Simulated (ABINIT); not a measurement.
# BaTe (Fm-3m): G0W0 with and without spin-orbit coupling

Is the spin-orbit change of the gap of BaTe (Fm-3m) the same in DFT and in GW?

Calculated with ABINIT 10.8.3; PBE and many-body steps on it, plane waves.

This is a report of a sequence of runs, with most program output left out.

The database entry behind the starting cell differs from later determinations by our own check (about 0.2 % short), so it need not match the best structure at ambient conditions.

## 1. The structure

It takes space group Fm-3m (No. 225, cubic). The conventional cell has a = 6.986 Å, b = 6.986 Å, c = 6.986 Å, α = 90.00°, β = 90.00°, γ = 90.00°. Nearest to Ba lie 6 Te at 3.49 Å. Te has 6 Ba at 3.49 Å nearest. Farther neighbours and most contacts between anions are not listed.

The cell and positions come from the Crystallography Open Database and are kept as given unless a step says otherwise. Spin-orbit coupling is left out unless a step names it.

## 2. Empty states on the mesh, 2×2×2 mesh, 62 bands

This step: ABINIT 10.8.3; DFT, PBE, plane waves, norm-conserving pseudopotentials.

The sums over transitions need many empty states on a uniform mesh; this step solves for them.

run.abi reads:

```
acell 3*1.0 Angstrom
rprim 
  -0.000000000000 3.493000000000 3.493000000000
  3.493000000000 -0.000000000000 3.493000000000
  3.493000000000 3.493000000000 -0.000000000000
ntypat 2
znucl 56 52
natom 2
typat 1 2
xred 
  0.000000000000 0.000000000000 0.000000000000
  0.500000000000 0.500000000000 0.500000000000
pp_dirpath "pseudos"
pseudos "Ba.upf, Te.upf"
ecut 39
ngkpt 2 2 2
nshiftk 1
shiftk 0 0 0
kptopt 1
chksymbreak 0
iscf -2
irdden 1
istwfk *1
nband 62
nbdbuf 4
tolwfr 1e-09
nstep 60
prtvol 0
indata_prefix "in"
outdata_prefix "out"
tmpdata_prefix "tmp"
```

The run is started by

```bash
> OMP_NUM_THREADS=1 mpirun -n 3 abinit run.abi > log
```

The job ended after 14 s (3 MPI ranks of Intel Xeon Platinum 8375C at 2.90GHz (Ice Lake), shared host; peak memory 0.28 GiB).

Numbers from this step:

* gap: 1.593 eV
* k of the valence top: 0, 0, 0
* k of the conduction bottom: 0.5, 0.5, 0
* least direct gap: 1.946 eV
* k points computed: 3
* lowest point of the top converged band, above the valence top: 26.38 eV

On this mesh the gap is 1.593 eV.

The density comes from a self-consistent run that is not shown.

## 3. Screening, 2×2×2 mesh, 58 bands, screening to 98 eV

The RPA dielectric matrix is built and inverted for each q.

This step: RPA screening on PBE, plane waves, norm-conserving pseudopotentials.

Edit run.abi of step 2 so:

```diff
@@ -20,10 +20,11 @@
 chksymbreak 0
-iscf -2
-irdden 1
 istwfk *1
-nband 62
-nbdbuf 4
-tolwfr 1e-09
-nstep 60
-prtvol 0
+occopt 1
+irdwfk 1
+optdriver 3
+nband 58
+ecuteps 3.6
+inclvkb 0
+awtr 1
+symchi 1
 indata_prefix "in"
```

The run is started by

```bash
> OMP_NUM_THREADS=1 mpirun -n 4 abinit run.abi > log
```

It took 4.6 s on 4 MPI ranks; peak memory 0.7 GiB; 18 s of CPU time.

This step gave:

* ε∞ with local fields, on this mesh, along the program's q direction: 12.00
* the same without local fields: 14.62
* plasma frequency: 23.45 eV
* plane waves in the screening matrix: 169

Local fields lower ε∞ by 18 %. On a Γ-centred mesh this coarse the value itself is usually too large, while a short band sum pulls it down.

## 4. Scalar-relativistic

The self-energy is evaluated for the states that the input lists, and the levels follow from it, in one-shot runs by the linearised quasiparticle equation.

This step: G0W0 on PBE, plane waves, norm-conserving pseudopotentials.

Edit run.abi of step 3 so:

```diff
@@ -23,8 +23,17 @@
 irdwfk 1
-optdriver 3
+optdriver 4
 nband 58
+gwcalctyp 0
+ecutsigx 39
+symsigma 1
+nkptgw 2
+kptgw 
+  0.0000000000 0.0000000000 0.0000000000
+  0.5000000000 0.5000000000 0.0000000000
+bdgw 
+  15 21
+  16 19
 ecuteps 3.6
-inclvkb 0
-awtr 1
-symchi 1
+irdscr 1
+ppmodel 1
 indata_prefix "in"
```

Run time: 5.3 s. Hardware: 4 MPI ranks; peak memory 0.65 GiB.

This step gave:

```
G0W0 gap on the points computed              : 1.995 eV
starting gap on the mesh                     : 1.593 eV
k of the valence top                         : 0, 0, 0
k of the conduction bottom                   : 0.5, 0.5, 0
Z at the valence top                         : 0.803
Z at the conduction bottom                   : 0.818
least direct G0W0 gap on the computed points : 2.434 eV
```

The gap on the mesh goes from 1.59 eV to 1.99 eV, a correction of +0.40 eV.

## 5. Empty states on the mesh, 2×2×2 mesh, 126 bands

This step: DFT, PBE with spin-orbit coupling, plane waves, norm-conserving pseudopotentials.

Edit run.abi of step 4 so:

```diff
@@ -15,2 +15,3 @@
 ecut 39
+nspinor 2
 ngkpt 2 2 2
@@ -20,20 +21,10 @@
 chksymbreak 0
+iscf -2
+irdden 1
 istwfk *1
-occopt 1
-irdwfk 1
-optdriver 4
-nband 58
-gwcalctyp 0
-ecutsigx 39
-symsigma 1
-nkptgw 2
-kptgw 
-  0.0000000000 0.0000000000 0.0000000000
-  0.5000000000 0.5000000000 0.0000000000
-bdgw 
-  15 21
-  16 19
-ecuteps 3.6
-irdscr 1
-ppmodel 1
+nband 126
+nbdbuf 10
+tolwfr 1e-09
+nstep 60
+prtvol 0
 indata_prefix "in"
```

The run is started by

```bash
> OMP_NUM_THREADS=1 mpirun -n 3 abinit run.abi > log
```

Wall time 81 s (3 MPI ranks); peak memory 0.4 GiB; 4 min of CPU time.

This step gave:

- gap: 1.261 eV
- k of the valence top: 0, 0, 0
- k of the conduction bottom: 0.5, 0.5, 0
- least direct gap: 1.630 eV
- k points computed: 3
- lowest point of the top converged band, above the valence top: 28.82 eV

On this mesh the gap is 1.261 eV.

The density comes from a self-consistent run that is not shown, made with spin-orbit coupling and fully relativistic files.

## 6. Screening, 2×2×2 mesh, 116 bands, screening to 98 eV

This step: RPA screening on PBE with spin-orbit coupling, plane waves, norm-conserving pseudopotentials.

Edit run.abi of step 5 so:

```diff
@@ -21,10 +21,11 @@
 chksymbreak 0
-iscf -2
-irdden 1
 istwfk *1
-nband 126
-nbdbuf 10
-tolwfr 1e-09
-nstep 60
-prtvol 0
+occopt 1
+irdwfk 1
+optdriver 3
+nband 116
+ecuteps 3.6
+inclvkb 0
+awtr 1
+symchi 1
 indata_prefix "in"
```

The run is started by

```bash
> OMP_NUM_THREADS=1 mpirun -n 4 abinit run.abi > log
```

It took 19 s on 4 MPI ranks; peak memory 1.5 GiB; 77 s of CPU time.

This step gave:

```
ε∞ with local fields, on this mesh, along the program's q direction : 13.20
the same without local fields                                       : 16.03
plasma frequency                                                    : 23.45 eV
plane waves in the screening matrix                                 : 169
```

## 7. With spin-orbit coupling

This step: G0W0 on PBE with spin-orbit coupling, plane waves, norm-conserving pseudopotentials.

Edit run.abi of step 6 so:

```diff
@@ -24,8 +24,17 @@
 irdwfk 1
-optdriver 3
+optdriver 4
 nband 116
+gwcalctyp 0
+ecutsigx 39
+symsigma 0
+nkptgw 2
+kptgw 
+  0.0000000000 0.0000000000 0.0000000000
+  0.5000000000 0.5000000000 0.0000000000
+bdgw 
+  31 38
+  31 38
 ecuteps 3.6
-inclvkb 0
-awtr 1
-symchi 1
+irdscr 1
+ppmodel 1
 indata_prefix "in"
```

Run time: 29 s. Hardware: 4 MPI ranks; peak memory 1.6 GiB; 1.9 min of CPU time.

Numbers from this step:

```yaml
g0w0_gap_on_the_points_computed: 1.718 eV
starting_gap_on_the_mesh: 1.261 eV
k_of_the_valence_top: 0, 0, 0
k_of_the_conduction_bottom: 0.5, 0.5, 0
z_at_the_valence_top: 0.811
z_at_the_conduction_bottom: 0.819
least_direct_g0w0_gap_on_the_computed_points: 2.161 eV
```

Against G0W0 in ABINIT (2×2×2 mesh, 58 bands, screening to 98 eV, Godby-Needs plasmon pole), the gap moves by −0.277 eV.

## 8. The runs together

Times are wall times on 4 MPI ranks of Intel Xeon Platinum 8375C at 2.90GHz (Ice Lake), shared host, good to a factor of about two. A run's time includes the screening step that it read.

```csv
run,mesh,bands,screening cutoff (eV),DFT gap (eV),gap on the mesh (eV),direct (eV),ε∞ used,time
scalar-relativistic,2×2×2,58,98,1.593,1.995,2.434,12.00,9.9 s
with spin-orbit coupling,2×2×2,116,98,1.261,1.718,2.161,13.20,48 s
```

## 9. Summary of results

```json
{
 "scalar-relativistic": "1.995 eV",
 "with spin-orbit coupling": "1.718 eV",
 "known limits": "not at the basis limit; screening head approximate; no spin-orbit coupling in some runs; coarse k mesh"
}
```

**Reading.** With spin-orbit coupling: −0.277 eV against scalar-relativistic, −0.332 eV of it in the start. Bands and cutoff are finite, so the gap is not at the basis limit. The miss can reach some tenths of an eV and take either sign; the mesh is an error of its own. In the G0W0 runs levels were corrected at 2 k points alone, so a gap called «on the mesh» is the least over those, and an edge elsewhere would be missed. The 2×2×2 mesh is coarse for this cell, which bears on the long-range parts of exchange and screening. The long-wavelength limit of the screening leaves out the non-local commutator, which shifts ε∞.

[Paths, hosts, dates, memory and timing lines, banners, echoed tables and standing remarks are left out of the program output.]

[Logs are printed without paths, hosts, clocks, repeated set-up lines and the standing remarks that a program may print on its own settings, such as how far it seeks lower states.]

[Runs of the session that timed out or met a known fault of the program may be left out.]

[Hosts, paths, dates, database ids (printed as entryN), source tags and the programs' standing remarks are cut or masked in the printed files.]

[G0W0 gaps are taken among the corrected bands and points alone; a level outside them can change the order at an edge.]

[Where the unnamed code stands beside ABINIT at settings called matched, ABINIT's density can come from a denser mesh and the files from another edition; pairs whose starting gaps differed by over 0.03 eV were left out, so agreement reads better than it is.]
